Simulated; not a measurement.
# Br_O in Al2O3 (R-3c): charge-transition levels and formation energies

Wanted: the transition levels of a substitutional impurity in Al2O3 (R-3c), from a cell of 80 host atoms with 1 O taken out and 1 Br put in.

Method: place-levels on PBEsol runs: charge-transition levels and formation energies with image-charge correction and potential alignment at the atomic sites; PAW set soft_1.

Experimental background.

“Multi-petahertz electron interference in Cr:Al2O3 solid-state material” (2018, pmc:5906618) quotes from earlier work for Al2O3, alpha (corundum) (high-purity reference sample): band gap (optical band gap of host from absorption) 8.7 eV [literature value quoted for a high-purity sample; optical absorption edge, temperature …].

**1. The starting structure**

The cell holds 80 atoms: 32 Al, 47 O and 1 Br. Cell: a = 10.278 Å, b = 10.278 Å, c = 10.278 Å, α = 55.3°, β = 55.3°, γ = 55.3°. It derives from Al2O3 (space group R-3c). Nearest the centre at fractional (0.625, 0.278, 0.472): Br49 at 0.00 Å, Al2 at 1.86 Å, Al41 at 1.86 Å, Al53 at 1.97 Å, Al54 at 1.97 Å, O16 at 2.53 Å, O80 at 2.53 Å, O58 at 2.62 Å.

Known beforehand: the electronic dielectric constant, (3.29, 3.29, 3.26), and the static one, (9.66, 9.66, 11.75), from a response run on this crystal (DFPT, PBEsol) at that run's own cell.

The cell's shortest repeat is 9.5 Å.

**2. Charge states**

Levels follow from differences of total energies between charge states, each relaxed by itself.

Random displacements of about 0.05 Å break the site symmetry at the start, so that the relaxation can reach a distorted minimum if there is one. Forces are taken at one point at (¼, ¼, ¼). The cell holds 1 electron fewer than the neutral one, with a uniform background that keeps it neutral on the whole.

The sampling was tested on the host first: at the k-points planned (1x1x1 shifted 0.25 0.25 0.25) its energy lies 0.004 eV an atom from the dense-mesh value, under the bound of 0.02 eV set for this test; that bounds the host's error, not the defect's.

One state's input; the others differ in charge, spin, start and seed, and in occupations where the table says so.

Contents of qp1.relax/input.yaml:

```yaml
crystal:
  lattice:
    - [4.77330533, 2.75586912, 8.67524507]
    - [-4.77330533, 2.75586912, 8.67524507]
    - [0.0, -5.51173823, 8.67524507]
  atoms:
    - { symbol: Al, position: [0.3239766, 0.3239766, 0.3239766] }
    - { symbol: Al, position: [0.4260234, 0.4260234, 0.4260234] }
[... 8 atom lines left out ...]
    - { symbol: Al, position: [0.3239766, 0.3239766, 0.8239766] }
[... 4 atom lines left out ...]
    - { symbol: O, position: [0.47208415, 0.125, 0.77791585] }
[... 1 atom line left out ...]
    - { symbol: O, position: [0.375, 0.22208415, 0.52791585] }
[... 1 atom line left out ...]
    - { symbol: O, position: [0.27791585, 0.47208415, 0.625] }
[... 5 atom lines left out ...]
    - { symbol: O, position: [0.47208415, 0.625, 0.27791585] }
[... 14 atom lines left out ...]
    - { symbol: Al, position: [0.8239766, 0.3239766, 0.3239766] }
[... 3 atom lines left out ...]
    - { symbol: O, position: [0.72208415, 0.02791585, 0.375] }
    - { symbol: O, position: [0.97208415, 0.125, 0.27791585] }
    - { symbol: O, position: [0.52791585, 0.375, 0.22208415] }
[... 1 atom line left out ...]
    - { symbol: Br, position: [0.625, 0.27791585, 0.47208415] }
    - { symbol: O, position: [0.77791585, 0.47208415, 0.125] }
[... 2 atom lines left out ...]
    - { symbol: Al, position: [0.5739766, 0.0739766, 0.5739766] }
    - { symbol: Al, position: [0.6760234, 0.1760234, 0.6760234] }
[... 2 atom lines left out ...]
    - { symbol: O, position: [0.52791585, 0.375, 0.72208415] }
    - { symbol: O, position: [0.875, 0.22208415, 0.52791585] }
[... 3 atom lines left out ...]
    - { symbol: Al, position: [0.9260234, 0.9260234, 0.4260234] }
[... 2 atom lines left out ...]
    - { symbol: O, position: [0.72208415, 0.52791585, 0.375] }
[... 7 atom lines left out ...]
    - { symbol: Al, position: [0.5739766, 0.5739766, 0.5739766] }
[... 6 atom lines left out ...]
    - { symbol: O, position: [0.77791585, 0.97208415, 0.625] }
  host:
    repeats: [2, 2, 2]
    atoms:
      - { symbol: Al, position: [0.6479532, 0.6479532, 0.6479532] }
      - { symbol: Al, position: [0.8520468, 0.8520468, 0.8520468] }
      # ... 8 more atoms of the perfect host
total_charge: 1
basis:
  ecutwfc: 420
  xc_grid: 2
hamiltonian:
  xc: pbesol
  pseudopotentials: { kind: paw, paw: { folder: soft_1 }, xc_functional: pbe }
kpoints:
  mp_grid: { grid: [1, 1, 1], shift: [0.25, 0.25, 0.25] }
scf:
  occupations: { method: fixed }
  max_iter: 60
output:
  forces: true
  charged_corrections:
    epsilon: [3.29, 3.29, 3.26]
    static_epsilon: [9.66, 9.66, 11.75]
    defect_position: [0.625, 0.277916, 0.472084]
relax:
  f_tol: 0.02
  max_steps: 80
  random_displacement: { amplitude: 0.05, seed: 6537 }
checkpoint:
  write: "../qp1.relax.run"
  compress: false
  write_wavefunctions: true
  write_every: 100000
```

The run is started by

```sh
$ dft run input.yaml --threads 4 --pin off --max-ram 7536MiB --backend cpu --events-out ev --progress --plain --runs-dir out
```

Defect states can disperse in a cell of this size, so the energy is taken again at a 2×2×2 shifted mesh, on the relaxed structure.

The run of this state that the levels use, under PBEsol:

Contents of qp1.point/input.yaml:

```yaml
crystal:
  checkpoint: "../qp1.relax.run"
  host: checkpoint
total_charge: 1
basis:
  ecutwfc: 420
  xc_grid: 2
hamiltonian:
  xc: pbesol
  pseudopotentials: { kind: paw, paw: { folder: soft_1 }, xc_functional: pbe }
kpoints:
  mp_grid: { grid: [2, 2, 2], shift: [0.5, 0.5, 0.5] }
scf:
  occupations: { method: fermi_dirac, width: 0.01 }
  max_iter: 60
output:
  forces: true
  eigenvalues: true
  charged_corrections:
    epsilon: [3.29, 3.29, 3.26]
    static_epsilon: [9.66, 9.66, 11.75]
    defect_position: [0.625, 0.277916, 0.472084]
  eigenstates: { localisation: true }
  populations: true
  band_densities: [{ bands: [v1, v1] }, { bands: [c1, c1] }]
  write_density: true
  write_potential: true
  volumetric_format: npy
checkpoint:
  read: "../qp1.relax.run"
  write: "../qp1.point.run"
  compress: false
  write_wavefunctions: false
  write_every: 100000
```

Relaxations under PBEsol at one point at (¼, ¼, ¼); times on 4 threads of Intel Xeon Platinum 8259CL at 2.50GHz (Skylake/Cascade Lake), shared host:

```
charge  moment (μB)  occupations    outcome  steps  largest displacement against the far atoms (Å)  time
     0            1        fixed  converged      6                                            0.42  98 s
    +1            0        fixed  converged      6                                            0.42  52 s
```

Single points under PBEsol at a 2×2×2 shifted mesh; times on 4 threads of Intel Xeon Platinum 8259CL at 2.50GHz (Skylake/Cascade Lake), shared host:

| charge | moment (μB) | occupations | outcome | time |
| --- | --- | --- | --- | --- |
| 0 | 1 | fermi-dirac | converged | 2.7 min |
| +1 | 0 | fermi-dirac | converged | 60 s |

Distances (Å) from Br49 to the nearest atoms after relaxation with PBEsol:

```csv
charge,moment (μB),1.,2.,3.,4.,5.,6.
0,1,Al 2.20,Al 2.20,Al 2.31,Al 2.32,O 2.70,O 2.70
+1,0,Al 2.19,Al 2.19,Al 2.31,Al 2.31,O 2.70,O 2.70
```

**3. place-levels, PBEsol**

A charged cell interacts with its images and the background, and its potential has another zero than the host's. place-levels removes the first by a point-charge model, screened by the static dielectric constant since the ions have relaxed around the charge, and the second by comparing potentials at atoms far from the defect.

The host is a run of the defect-free crystal in the same cutoffs, grids and k-points, so that basis and sampling errors cancel in part in the differences. The host is run in a cell of 10 atoms on a matching mesh. Its band edges are searched through the zone by a band path, so the gap is smaller than, or equal to, that on the mesh. Chemical potentials are energies per atom of O (O2 molecule) and Br (solid Br2 (Cmce)), run with the same functional and cutoff.

Contents of levels.point.yaml:

```yaml
host:
  run: host.point.run
states: [q0_M1.point.run, qp1.point.run]
geometry_from:
  q0_M1.point.run: q0_M1.relax.run
  qp1.point.run: qp1.relax.run
  host.point.run: host.relax.run
chemical_potentials:
  O:
    energy: -558.291301
    dataset: <sha256 of the dataset>
  Br:
    energy: -2736.484622
    dataset: "<sha256 of the dataset>"
epsilon: [3.29, 3.29, 3.26]
static_epsilon: [9.66, 9.66, 11.75]
vertical:
  - { from: qp1.point.run, to: qp1.point_neutral.run }
```

The run is started by

```sh
$ dft place-levels levels.point.yaml -- --threads 4 --pin off --max-ram 7536MiB
```

Numbers of over 12 decimals in the logs are rounded to 6 here.

Output:

```text
[... repeated set-up lines and file paths are left out, and long positions are rounded to six places ...]
(+1/0) 6.062 eV above the valence edge (+6.809 eV without the band-filling correction), in the conduction band
formation energy of charge +1: +5.670 eV with the Fermi level at the valence edge
formation energy of charge 0: +11.732 eV with the Fermi level at the valence edge
vertical +1 to 0: no energy, since no alignment is typed
  the change from vertical[0].from (qp1.point.run) to vertical[0].to (qp1.point_neutral.run): by its potential at epsilon [3.29, 3.29, 3.26] it is spread over the cell along a vector, with an rms radius of about 6.1 Å (3.8 3.3 3.3 Å across the planes of the [...]
  edges by pbesol, gap 6.038 eV; the host is sampled to repeats of 19.09 Å
  the defect's cells are sampled to repeats of 19.09 Å, like sampling
  charge +1: -46011.1917 eV with its correction of +0.475 eV, at epsilon [9.66, 9.66, 11.75], aligned at sites: +0.2460 eV, mean over 29 atomic sites at or beyond 4.77 Å from the defect at [0.6250, 0.2779, 0.4721], with +0.000000 for the charge's moments and [...]
  charge 0: +0.000 eV for its dipole among its images, +0.000 omitted
  of states[1] (qp1.point.run): it parts from the run at its places by a charge that spreads by about 3.8 Å along one vector (1.4 Å or more is wide), by its potential at epsilon [3.29, 3.29, 3.26], taken for that of held ions (one typed too small widens it), [...]
  of states[0] (q0_M1.point.run): a band-filling correction moves a carrier to the host's band edge, which changes its energy by -0.747 eV; its displacements don't fall off away from the defect: farther atoms stand 0.017 Å off the host's places. [...]
  of vertical[0].from (qp1.point.run): its displacements don't fall off away from the defect: farther atoms stand 0.016 Å off the host's places. [...]
  of vertical[0].to (qp1.point_neutral.run): its displacements don't fall off away from the defect: farther atoms stand 0.016 Å off the host's places. [...]
```

Run time: 0.37 s. Hardware: 4 threads of Intel Xeon Platinum 8259CL at 2.50GHz (Skylake/Cascade Lake), shared host.

Levels between the charges placed, in eV above the valence top:

```csv
,gap (eV),(+1/0)
PBEsol,6.04,6.06
```

Corrections by state:

```
charge  moment (μB)  image terms and alignment (eV)  band filling (eV)                                ε used  over the lowest of its charge, as the program ranks them, band filling apart (eV)
    +1          0.0                           0.475                  -  principal values (9.66, 9.66, 11.75)                                                                              0.000
     0          1.0                           0.000             -0.747                                     -                                                                              0.000
```

The charged structures listed were also run neutral, and place-levels reads from each pair, by the potential or the spins, how wide the charge is by which they differ; that can be the carrier of either run.

| charge | rms radius (Å) | spread where it is widest against the cell (Å) | wide from (Å) | reading |
| --- | --- | --- | --- | --- |
| +1 | 6.1 | 3.81 | 1.36 | wide |

The neutral runs of these pairs need not share the spin of the lowest neutral state, and very wide values only mean spread over the cell.

From the program's caveats on the states, each cut to its opening words:

- charge +1: it parts from the run at its places by a charge that spreads by about 3.8 Å along one vector (1.4 Å or more is wide), by its potential at epsilon [3.29, 3.29, [...]
- charge +1: its displacements don't fall off away from the defect: farther atoms stand 0.016 Å off the host's places
- charge 0 (1 μB): a band-filling correction moves a carrier to the host's band edge, which changes its energy by -0.747 eV
- charge 0 (1 μB): its displacements don't fall off away from the defect: farther atoms stand 0.017 Å off the host's places
- charge 0 (1 μB): its moments are held at its close (magnetization.spin_locking), by a field of 0.426 eV a Bohr magneton, and its energy and levels are of the state that this [...]

The host's formation energy from the elements is -3.093 eV per atom; it sets how far the chemical potentials can move.

Formation energies (eV), Al-rich (Δμ(Al) = 0.00 eV, Δμ(O) = -5.15 eV, Δμ(Br) = 0.00 eV):

```
charge  Fermi level at the valence top  at the conduction bottom
    +1                            0.52                      6.55
     0                            6.58                      6.58
```

Formation energies (eV), O-rich (Δμ(O) = 0.00 eV, Δμ(Al) = -7.73 eV, Δμ(Br) = 0.00 eV):

```csv
charge,Fermi level at the valence top,at the conduction bottom
+1,5.67,11.71
0,11.73,11.73
```

**4. The same at the relaxations' own k-points**

The relaxations' own energies give the levels at their sampling, for comparison.

Contents of levels.relax_mesh.yaml:

```yaml
host:
  run: host.relax.run
states: [q0_M1.relax.run, qp1.relax.run]
chemical_potentials:
  O:
    energy: -558.291301
    dataset: <sha256 of the dataset>
  Br:
    energy: -2736.484622
    dataset: "<sha256 of the dataset>"
```

The run is started by

```sh
$ dft place-levels levels.relax_mesh.yaml -- --threads 4 --pin off --max-ram 7536MiB
```

Output:

```text
[...]
formation energy of charge +1: +5.686 eV with the Fermi level at the valence edge
formation energy of charge 0: +11.749 eV with the Fermi level at the valence edge
  edges by pbesol, gap 6.036 eV; the host is sampled to repeats of 9.55 Å
[... the lines on each state left out ...]
```

It took 0.18 s on 4 threads.

Levels between neighbouring charges, in eV above the valence top:

|  | gap (eV) | (+1/0) |
| --- | --- | --- |
| one point at (¼, ¼, ¼) | 6.04 | 6.06 |
| a 2×2×2 shifted mesh | 6.04 | 6.06 |

Going from one point at (¼, ¼, ¼) to a 2×2×2 shifted mesh moves formation energies against the elements by up to 0.02 eV; band-filling terms, which differ between samplings, are in these energies.

**5. What a wrong or other choice does**

The levels are placed again with one choice changed, to see how much they rest on it.

levels.try1.yaml is levels.point.yaml with these lines changed:

```diff
-epsilon: [3.29, 3.29, 3.26]
-static_epsilon: [9.66, 9.66, 11.75]
+epsilon: 1.0001
+static_epsilon: 1.0001
```

The run is started by

```sh
$ dft place-levels levels.try1.yaml -- --threads 4 --pin off --max-ram 7536MiB
```

Output:

```text
(+1/0) 5.392 eV above the valence edge, 0.646 eV under the conduction edge
formation energy of charge +1: +7.087 eV with the Fermi level at the valence edge
formation energy of charge 0: +12.479 eV with the Fermi level at the valence edge
vertical +1 to 0: no energy, since no alignment is typed
  edges by pbesol, gap 6.038 eV; the host is sampled to repeats of 19.09 Å
[... the lines on each state left out ...]
```

The job ended after 0.44 s (4 threads of Intel Xeon Platinum 8259CL at 2.50GHz (Skylake/Cascade Lake), shared host).

The change: no screening of the image charge.

Levels in eV above the valence top; the changed ones are not the defect's:

|  | gap (eV) | (+1/0) |
| --- | --- | --- |
| changed | 6.04 | 5.39 |
| as set up | 6.04 | 6.06 |

The largest shift is 0.67 eV, band-filling terms included.

**6. What came out**

```json
{"gap of the host": "6.04 eV (PBEsol)", "level (plus 1/0)": "6.06 eV above the valence top, past the conduction bottom (6.81 eV above the valence top without the band-filling term)", "lowest of the charges placed, just above the valence top (0.02 eV)": "+1", "lowest of the charges placed, just below the conduction bottom (0.02 eV)": "+1", "lowest formation energy at mid-gap of the charges run, Al-rich": "3.53 eV", "lowest formation energy at mid-gap of the charges run, O-rich": "8.69 eV"}
```

What this shows: Of the charges placed (0 and +1), +1 is the lowest from 0.02 eV above the valence top to 0.02 eV below the conduction bottom, a gap of 6.04 eV. Charges above +1 and below 0 were not placed, so these runs say nothing of levels that involve them. States placed: +1 at 0 μB; 0 at 1 μB. Other spin states or structures, where not listed, weren't placed. The program finds carriers beyond a band edge of the host and adds a band-filling term at charge 0 (-0.75 eV); steps to such a charge show no bound level, and a defect level inside a band would be read the same way. Br is taken at its element; compounds, which aren't counted here, bound the chemical potentials and would shift these formation energies. Going from one point at (¼, ¼, ¼) to a 2×2×2 shifted mesh moves formation energies against the elements by up to 0.02 eV; band-filling terms, which differ between samplings, are in these energies. Keep in mind: PBEsol makes the gap too small and tends to spread out bound carriers; where a gas molecule sets a chemical potential or the host's formation energy, its binding is uncorrected.

Calculation against experiment:

| quantity | measured | PBEsol |
| --- | --- | --- |
| band gap (least gap of the host; the measured gap is an optical one, which needn't be the least gap) (eV) | 8.7 | 6.04 (-2.66 eV) |

Measured values from pmc:5906618 (2018).

How well it matches: The band gap is off by -2.66 eV: a clear miss. Local and semilocal functionals usually give gaps below the measured ones. An optical gap can lie under the band gap by the exciton's binding. Zero-point and thermal motion shift the measured gap.

[Logs are printed without paths, hosts, clocks, repeated set-up lines and the standing remarks that a program may print on its own settings, such as how far it seeks lower states.]

[Hosts, paths, dates, database ids (printed as entryN), source tags and the programs' standing remarks are cut or masked in the printed files.]

[Where a table of states has a column of steps, it counts the stored structures, which are thinned; the runs took as many ionic steps or more.]

[A defect's name tells the site on which it was built; relaxed atoms can leave that site.]

[For some hosts the program warned that the k-mesh of the response run may be too coarse for force constants and the static dielectric constant; such warnings are not shown here.]
